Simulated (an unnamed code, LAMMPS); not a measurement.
# Ionic liquid ethylammonium formate on h-BN, from a frame at 300 K (169 atoms): geometry optimisation

Aim: bring ionic liquid ethylammonium formate on h-BN, from a frame at 300 K (169 atoms) to a nearby minimum of the energy and see what moves.

Main program and level: unnamed code; Kohn-Sham DFT, LDA, PAW (set soft_2), plane waves.

**1. Set-up**

The cell holds 169 atoms: 32 B, 39 N, 21 C, 63 H and 14 O. Its edges and angles: a = 10.000 Å, b = 8.660 Å, c = 18.565 Å, α = 90.0°, β = 90.0°, γ = 90.0°. It derives from BN (2 layer(s) of h-BN, 4 x 2 rectangular cells, a = 2.5 A). 7 ethylammonium, 7 formate placed at random, at 1.03 g/cm³, on a fixed slab of 2 layer(s) of h-BN, 4 x 2 rectangular cells, a = 2.5 Å, filling the gap to the slab's periodic image; overlaps pushed apart, then 10 ps at 700 K with MMFF94 bonds, angles, torsions, charges and radii (Halgren, J. Comput. Chem. 17, 490 (1996)) in harmonic and 12-6 forms; UFF radii (Rappe et al., J. Am. Chem. Soc. 114, 10024 (1992)) and scaled formal charges on the fixed solid; charges of ions scaled by 0.8. Snapshot after 30 ps at 300 K and fixed volume. Regions: solid, 64 atoms (32 B and 32 N); liquid, 105 atoms (21 C, 7 N, 63 H and 14 O).

Before any run, some limits are plain. The network of contacts between molecules at the start is that of the classical potential that made the cell. The functional has no dispersion term, which matters for the binding between molecules or layers, where LDA binds through overlap of densities alone. Only the Γ point is sampled, in a cell whose shortest periodic width is 9 Å.

**2. Single point at the start**

A single point comes first, to see the forces before anything moves.

File input.yaml:

```yaml
crystal:
  lattice:
    - [10.0, 0.0, 0.0]
    - [0.0, 8.66025, 0.0]
    - [0.0, 0.0, 18.56523]
  atoms:
    - { symbol: B, position: [0.0, 0.0, 0.0] }
    - { symbol: "N", position: [0.125, 0.08333, 0.0] }
    - { symbol: B, position: [0.125, 0.25, 0.0] }
    - { symbol: "N", position: [0.0, 0.33334, 0.0] }
    [... 159 atom lines left out ...]
    - { symbol: O, position: [0.99035, 0.37247, 0.46745] }
    - { symbol: H, position: [0.09726, 0.16807, 0.45794] }
    - { symbol: O, position: [0.66652, 0.62854, 0.63858] }
    - { symbol: C, position: [0.55669, 0.58101, 0.62283] }
    - { symbol: O, position: [0.50135, 0.58087, 0.5609] }
    - { symbol: H, position: [0.49521, 0.5275, 0.66737] }
kpoints:
  mp_grid: { grid: [1, 1, 1] }
hamiltonian:
  xc: lda
scf:
  occupations: { method: fixed }
output:
  forces: true
  stress: true
  populations: true
  dos:
    method: { smearing: { sigma: 0.08 } }
    de: 0.1
    projected:
      site_lists:
        B: [B]
        C: [C]
        H: [H]
        "N": ["N"]
        O: [O]
        solid: [0, 1, 2, 3, 4, 5, 6, 7, 8, 9, 10, 11, 12, 13, 14, 15, 16, 17, 18, 19, 20, 21, 22, 23, 24, 25, 26, 27, 28, 29, 30, 31, 32, 33, 34, 35, 36, 37, 38, 39, 40, 41, 42, 43, 44, 45, 46, 47, 48, 49, 50, 51, 52, 53, 54, 55, 56, 57, 58, 59, 60, 61, 62, 63]
  eigenvalues: true
```

The run is started by

```bash
dft run input.yaml --threads 4 --pin off --max-ram 8192MiB --backend cpu --events-out ev --progress --plain --runs-dir out
```

Wall time 37 s (4 threads of Arm Neoverse V1, shared host); peak memory 2 GiB; 2.3 min of CPU time.

Numbers from this run:

* free energy: -33324.8197 eV
* free energy per atom: -197.1883 eV/atom
* SCF cycles: 11
* pressure: -0.5512 GPa
* r.m.s. force component: 0.7152 eV/Å
* longest force: 3.926 eV/Å
* Fermi energy: 1.805 eV
* gap (highest filled to lowest empty level): 3.257 eV
* spilling of the projection: 0.00984

The r.m.s. force component of 0.72 eV/Å and the pressure of -0.55 GPa set the starting point.

Neighbours are counted within 1.27 Å (H-N), 1.34 Å (H-C), 1.82 Å (N-B), 1.79 Å (N-C), 1.85 Å (C-C), 1.68 Å (C-O).

Length of the force by element and coordination:

```
element  coordination  atoms  mean length of the force (eV/Å)  spread   least   most
      B           all     32                            0.163  0.0509  0.0715  0.250
      C           all     21                             2.16   0.824   0.837   3.65
      C             3      7                             2.27   0.821    1.17   3.35
      C             4     14                             2.10   0.820   0.837   3.65
      H           all     63                             1.02   0.598   0.113   3.93
      N           all     39                            0.477   0.780  0.0661   3.50
      N             3     32                            0.152  0.0393  0.0661  0.259
      N             4      7                             1.96   0.832   0.760   3.50
      O           all     14                             1.21   0.571   0.310   2.47
```

**3. Relaxation**

The atoms are relaxed in the fixed cell, aiming at the force tolerance of the input.

input.yaml, the sections that differ from step 2:

```yaml
output:
  forces: true
relax:
  f_tol: 0.03
  max_steps: 200
# crystal, kpoints, hamiltonian, scf: as in step 2
```

It took 12 min on 4 threads; peak memory 1.8 GiB; 43 min of CPU time.

Relaxation path (22 of 53):

```
step  energy less that of the first step (eV)  largest force component (eV/Å)
   1                                   0.0000                          3.4680
   3                                  -3.6055                          1.5717
   6                                  -4.7541                          0.6748
   8                                  -4.7759                          1.9813
  11                                  -5.0389                          0.5962
  13                                  -5.1911                          0.7357
  16                                  -5.2905                          0.8939
  18                                  -5.3776                          0.3410
  21                                  -5.4173                          0.1860
  23                                  -5.4283                          0.1219
  26                                  -5.4458                          0.2143
  28                                  -5.4517                          0.1666
  31                                  -5.4569                          0.1149
  33                                  -5.4334                          0.2206
  36                                  -5.4660                          0.0603
  38                                  -5.4683                          0.0827
  41                                  -5.4710                          0.0357
  43                                  -5.4729                          0.0345
  46                                  -5.4747                          0.0368
  48                                  -5.4754                          0.0739
  51                                  -5.4769                          0.0169
  53                                  -5.4789                          0.0265
```

Relaxation steps 8, 24, 29, 33, 40, 45, 47, 49 were tried and not accepted.

The atoms that moved most (Å):

```
atom      dx      dy      dz  length
H157  -0.918  -1.586   0.784   1.993
O154  -0.293  -1.090   1.111   1.584
H101  -0.283  -1.526   0.194   1.564
H103   0.145  -1.497   0.278   1.529
C155  -0.366  -1.316   0.541   1.469
O156   0.223  -1.422  -0.278   1.466
H169  -0.045   1.438   0.159   1.448
H165   0.265   0.713  -1.219   1.437
```

The relaxation changed the energy by -32.4 meV/atom, and atoms moved by 0.63 Å r.m.s., 2.0 Å at most.

**4. Structure statistics after relaxation**

Bonds before and after, by the cutoffs listed below:

```
pair  bonds before  bonds after  mean before (Å)  mean after (Å)  spread before (Å)  spread after (Å)
 H-N            21           21            1.033           1.063              0.024             0.008
 H-C            42           42            1.104           1.107              0.033             0.008
 N-B            96           96            1.443           1.443              0.000             0.003
 N-C             7            7            1.470           1.469              0.023             0.002
 C-C             7            7            1.507           1.501              0.040             0.002
 C-O            14           14            1.250           1.253              0.018             0.009
```

Density 1.48 g/cm³, 9.514 Å³ an atom.

g(r), total and by pair (bins of 0.2 Å):

```
r (Å)  total   H-H   H-N   H-B    H-C   H-O   N-N
 1.00   0.94  0.00  4.75  0.00   1.25  0.00  0.00
 1.20   1.78  0.00  0.00  0.00  14.90  0.00  0.00
 1.40   2.35  0.00  0.00  0.00   0.00  0.00  0.00
 1.60   0.37  0.47  0.00  0.00   0.00  3.99  0.00
 1.80   0.72  4.67  0.00  0.00   0.00  1.22  0.00
 2.00   0.45  0.00  0.67  0.00   1.81  2.66  0.00
 2.20   0.56  0.26  0.17  0.00   4.23  0.60  0.00
 2.40   1.14  2.94  0.00  0.00   0.64  0.87  5.10
 2.60   1.51  2.73  0.19  0.23   1.50  0.86  7.80
 2.80   1.09  1.07  0.75  0.28   1.00  1.57  0.00
 3.00   0.57  1.84  0.32  0.28   1.18  1.53  0.00
 3.20   0.63  0.98  0.41  0.19   0.90  2.96  0.00
 3.40   0.89  0.86  0.54  0.19   1.46  1.93  1.12
 3.60   1.10  1.28  0.56  0.39   1.23  2.02  2.17
 3.80   1.33  1.59  0.49  0.42   1.27  1.40  0.00
 4.00   0.83  1.23  0.65  0.29   1.29  1.13  0.11
 4.20   0.93  1.43  0.40  0.40   1.61  1.23  1.48
 4.40   1.35  1.09  0.69  0.46   1.25  1.46  5.24
 4.60   0.82  1.35  0.72  0.54   1.30  1.51  0.40
 4.80   0.72  1.31  0.54  0.44   1.49  1.26  0.15
 5.00   1.58  1.27  0.64  0.46   1.19  1.40  6.71
 5.20   1.07  1.27  0.68  0.51   1.17  1.56  0.09
 5.40   0.89  1.27  0.63  0.51   1.18  1.32  0.14
 5.60   0.78  1.29  0.78  0.67   1.29  1.46  0.22
 5.80   0.91  1.32  0.69  0.52   1.29  1.12  0.17
 6.00   0.98  1.11  0.80  0.51   1.35  1.13  1.59
 6.20   1.13  1.21  0.75  0.68   1.14  0.93  1.08
 6.40   0.78  1.33  0.83  0.64   1.25  0.96  0.25
```

Bonds by pair of elements; cutoffs follow the first minimum of g(r), held within bounds set by covalent radii, and pairs that aren't listed don't count as bonded:

```
pair A-B  cutoff (Å)  bonds  mean length (Å)  spread (Å)  shortest (Å)  B about A  A about B
     H-N        1.27     21             1.06       0.008          1.04      0.333      0.538
     H-C        1.34     42             1.11       0.008          1.10      0.667          2
     N-B        1.82     96             1.44       0.003          1.44       2.46          3
     N-C        1.79      7             1.47       0.002          1.47      0.179      0.333
     C-C        1.85      7             1.50       0.002          1.50      0.667      0.667
     C-O        1.68     14             1.25       0.009          1.24      0.667          1
```

How many atoms have how many bonded neighbours:

```
element  mean   1   3   4
      B     3   0  32   0
      C  3.67   0   7  14
      H     1  63   0   0
      N  3.18   0  32   7
      O     1  14   0   0
```

Bond angles, per cent of each kind in bins of 5°:

```
angle (°)  B-N-B  N-B-N  C-C-H  H-C-H  C-N-H
  105–110    0.0    0.0    8.6  100.0   47.6
  110–115    0.0    0.0   91.4    0.0   52.4
  115–120   63.5   62.5    0.0    0.0    0.0
  120–125   36.5   37.5    0.0    0.0    0.0
```

Bond angles (no mean is given where the spread exceeds 20°):

```
angle  count  mean (°)  spread (°)
B-N-B     96       120         0.2
N-B-N     96       120         0.2
C-C-H     35       111         0.8
H-C-H     28       108         0.9
C-N-H     21       110         1.7
```

Bond length by coordination (bonds to H left out):

```
element  coordination  atoms  mean bond length (Å)
      C             3      7                  1.25
      C             4     14                  1.49
      N             3     32                  1.44
      N             4      7                  1.47
```

Rings of the network by King's shortest-path rule, up to 12 atoms, one path for each pair of neighbours; H, halogens, alkali and alkaline-earth atoms are left out, and the last column divides by all other atoms, bonded or not:

```
ring size (atoms)  rings  per network atom
                6     32             0.302
```

With the cutoffs above, all B atoms have 3, 67 % of C atoms have 4, all H atoms have 1 and 82 % of N atoms have 3 bonded neighbours. The B-N-B angle averages 120° with a spread of 0.2°. All rings counted have 6 atoms.

**5. Single point at the relaxed geometry**

The electronic structure is read at the final geometry, in a run of its own.

File input.yaml:

```yaml
crystal:
  lattice:
    - [10.0, 0.0, 0.0]
    - [0.0, 8.66025, 0.0]
    - [0.0, 0.0, 18.56523]
  atoms:
    - { symbol: B, position: [0.00491, 0.02528, 0.00375] }
    - { symbol: "N", position: [0.13001, 0.10829, 0.00398] }
    - { symbol: B, position: [0.13002, 0.2753, 0.00388] }
    - { symbol: "N", position: [0.00498, 0.35819, 0.00403] }
    [... 159 atom lines left out ...]
    - { symbol: O, position: [0.01146, 0.39713, 0.45224] }
    - { symbol: H, position: [0.12374, 0.25045, 0.39228] }
    - { symbol: O, position: [0.67526, 0.62997, 0.64296] }
    - { symbol: C, position: [0.55473, 0.65611, 0.62941] }
    - { symbol: O, position: [0.50205, 0.64616, 0.56806] }
    - { symbol: H, position: [0.49067, 0.69356, 0.67593] }
kpoints:
  mp_grid: { grid: [1, 1, 1] }
hamiltonian:
  xc: lda
scf:
  occupations: { method: fixed }
output:
  forces: true
  stress: true
  populations: intrinsic
  dos:
    method: { smearing: { sigma: 0.1 } }
    de: 0.1
    projected:
      site_lists:
        B: [B]
        C: [C]
        H: [H]
        "N": ["N"]
        O: [O]
        solid: [0, 1, 2, 3, 4, 5, 6, 7, 8, 9, 10, 11, 12, 13, 14, 15, 16, 17, 18, 19, 20, 21, 22, 23, 24, 25, 26, 27, 28, 29, 30, 31, 32, 33, 34, 35, 36, 37, 38, 39, 40, 41, 42, 43, 44, 45, 46, 47, 48, 49, 50, 51, 52, 53, 54, 55, 56, 57, 58, 59, 60, 61, 62, 63]
  eigenvalues: true
  write_density: true
  write_potential: true
  volumetric_format: npy
  elf: true
```

The job ended after 38 s (4 threads; peak memory 2.1 GiB; 2.4 min of CPU time).

Read from the output:

- free energy: -33330.2986 eV
- free energy per atom: -197.2207 eV/atom
- SCF cycles: 11
- pressure: -1.389 GPa
- r.m.s. force component: 0.00511 eV/Å
- longest force: 0.03489 eV/Å
- Fermi energy: 1.151 eV
- gap (highest filled to lowest empty level): 3.82 eV

Intrinsic-atomic-orbital charges by element and coordination:

```
element  coordination  atoms  mean charge (e)  spread   least    most
      B           all     32            0.355   0.008   0.340   0.370
      C           all     21           -0.133   0.368  -0.538   0.363
      C             3      7            0.356  0.0059   0.349   0.363
      C             4     14           -0.378   0.154  -0.538  -0.212
      H           all     63            0.217  0.0736   0.069   0.323
      N           all     39           -0.374   0.038  -0.472  -0.352
      N             3     32           -0.357  0.0023  -0.361  -0.352
      N             4      7           -0.455  0.0126  -0.472  -0.438
      O           all     14           -0.544  0.0166  -0.567  -0.505
```

By region:

```
region  atoms  mean length of the force (eV/Å)  net charge (e)
 solid     64                            0.005           -0.05
liquid    105                            0.008            0.05
```

States in the cell by windows of 1 eV, zero at the Fermi level; the larger projections on atomic orbitals stand beside the total:

```
from (eV)  to (eV)  total  solid   N p   B p   C p   O p  H s
      -18      -17   21.3    6.6   0.3   1.0   1.8   0.1  2.9
      -17      -16   19.2   19.0   0.9   5.1   0.0   0.0  0.0
      -16      -15   12.0   11.9   0.5   3.9   0.0   0.0  0.0
      -15      -14   24.4   24.2   0.2   9.4   0.0   0.0  0.0
      -14      -13    3.5    0.1   0.2   0.0   0.3   0.0  1.0
      -13      -12   10.6    0.0   0.7   0.0   0.9   0.0  2.9
      -12      -11    0.0    0.0   0.0   0.0   0.0   0.0  0.0
      -11      -10    1.9    0.0   0.3   0.0   0.3   0.0  0.6
      -10       -9   24.5   11.8  10.4   0.9   2.0   0.4  3.9
       -9       -8   28.0   12.1  10.5   3.1   2.7   3.1  3.6
       -8       -7   34.4   10.9  15.2   2.0   4.8   2.8  5.7
       -7       -6   40.2   26.7  20.0   5.2   4.5   2.4  2.5
       -6       -5   44.3   13.4  12.1   3.5  10.5  10.3  3.6
       -5       -4   69.3   41.9  30.4  12.3  10.3   8.7  3.7
       -4       -3   56.4   30.4  22.7   9.7  13.6   2.0  7.1
       -3       -2   26.7    9.5   7.5   2.7   8.1   1.4  6.6
       -2       -1   43.7   25.4  21.6   4.6   0.7  15.2  1.0
       -1        0   31.0    8.6   9.2   0.5   0.7  18.2  1.9
        0        1    1.6    0.0   0.1   0.0   0.1   1.2  0.3
        1        3    0.0    0.0   0.0   0.0   0.0   0.0  0.0
        3        4    6.4    5.9   0.7   5.2   0.0   0.0  0.0
        4        5   28.8   15.6   1.7  13.5   5.4   3.5  1.1
```

With fixed occupations the program's Fermi level is the highest filled level; weight inside the gap is the broadening of levels at its edges.

Between -22 and -18 eV lie 29 more states.

The levels nearest the highest filled one (over half full), pooled over k-points and spins:

```
level less the highest filled one (eV)  occupation
                                -0.490           2
                                -0.477           2
                                -0.237           2
                                -0.199           2
                               -0.0325           2
                                     0           2
                                  3.82           0
                                  3.83           0
                                  3.98           0
                                  4.04           0
                                  4.05           0
                                  4.27           0
```

Planar average of the electrostatic potential energy along the normal, with the Fermi level as zero, after a running mean with a triangular window 4 Å wide at its base:

```
height (Å)  potential energy (eV)
       0.0                  -6.54
       0.6                  -5.05
       1.0                  -2.89
       1.6                  -1.66
       2.1                  -2.27
       2.7                  -4.94
       3.1                  -6.70
       3.7                  -5.58
       4.2                  -2.96
       4.8                   0.70
       5.2                   2.71
       5.8                   3.12
       6.4                   1.89
       6.8                   0.81
       7.4                  -0.11
       7.9                  -0.21
       8.5                   0.26
       8.9                   0.78
       9.5                   1.19
      10.0                   1.06
      10.5                   0.55
      11.0                   0.33
      11.6                   0.54
      12.0                   1.16
      12.6                   2.19
      13.2                   2.62
      13.7                   2.37
      14.3                   1.59
      14.7                   1.15
      15.3                   1.28
      15.7                   1.98
      16.3                   2.86
      16.8                   2.23
      17.4                  -0.57
      17.8                  -3.25
      18.4                  -6.25
```

Mean intrinsic-atomic-orbital charges: B +0.36, C -0.13, H +0.22, N -0.37, O -0.54 e. The largest share in the top eV of filled states is O p (60 % of the projected weight), and in the lowest eV of empty states B p (61 % of the projected weight).

**6. Summary of results**

| Quantity | Value |
| --- | --- |
| energy change in the relaxation | -32.42 meV/atom |
| r.m.s. displacement | 0.629 Å |
| largest displacement | 1.993 Å |
| free energy per atom | -197.2207 eV/atom |
| pressure | -1.389 GPa |
| r.m.s. force component | 0.00511 eV/Å |
| gap (highest filled to lowest empty level) | 3.82 eV |
| wall time of the 3 DFT runs | 13 min |

In words: Relaxation lowers the energy by 32.4 meV/atom and moves atoms by 0.63 Å r.m.s.; the r.m.s. force component goes from 0.72 to 0.0051 eV/Å, the pressure goes from -0.55 to -1.4 GPa, and the gap from 3.26 to 3.82 eV. By the final cutoffs no bond was broken or made. First to last step the energy falls by 5.479 eV; the largest move, 1.99 Å, is that of H157. The H-N bonds change most in mean length: from 1.033 Å (spread 0.024) to 1.063 Å (spread 0.008). With the cutoffs above, all B atoms have 3, 67 % of C atoms have 4, all H atoms have 1 and 82 % of N atoms have 3 bonded neighbours. Between filled and empty levels lie 3.82 eV at Γ alone; the mesh holds the band edges only if they fold onto it, so the gap at this level can be narrower or closed, while local or semilocal functionals tend to narrow gaps against experiment.

What to keep in mind: The network of contacts between molecules at the start is that of the classical potential that made the cell; in DFT atoms moved by 0.63 Å r.m.s.

[Logs are printed without paths, hosts, clocks, repeated set-up lines and the standing remarks that a program may print on its own settings, such as how far it seeks lower states.]

[Hosts, paths, dates, database ids (printed as entryN), source tags and the programs' standing remarks are cut or masked in the printed files.]

[The MMFF94 radii named for the starting cell were scaled by 0.96; in molecules described by MMFF94, hydrogen bound to N, O or S took a small fixed 12-6 site in their place.]
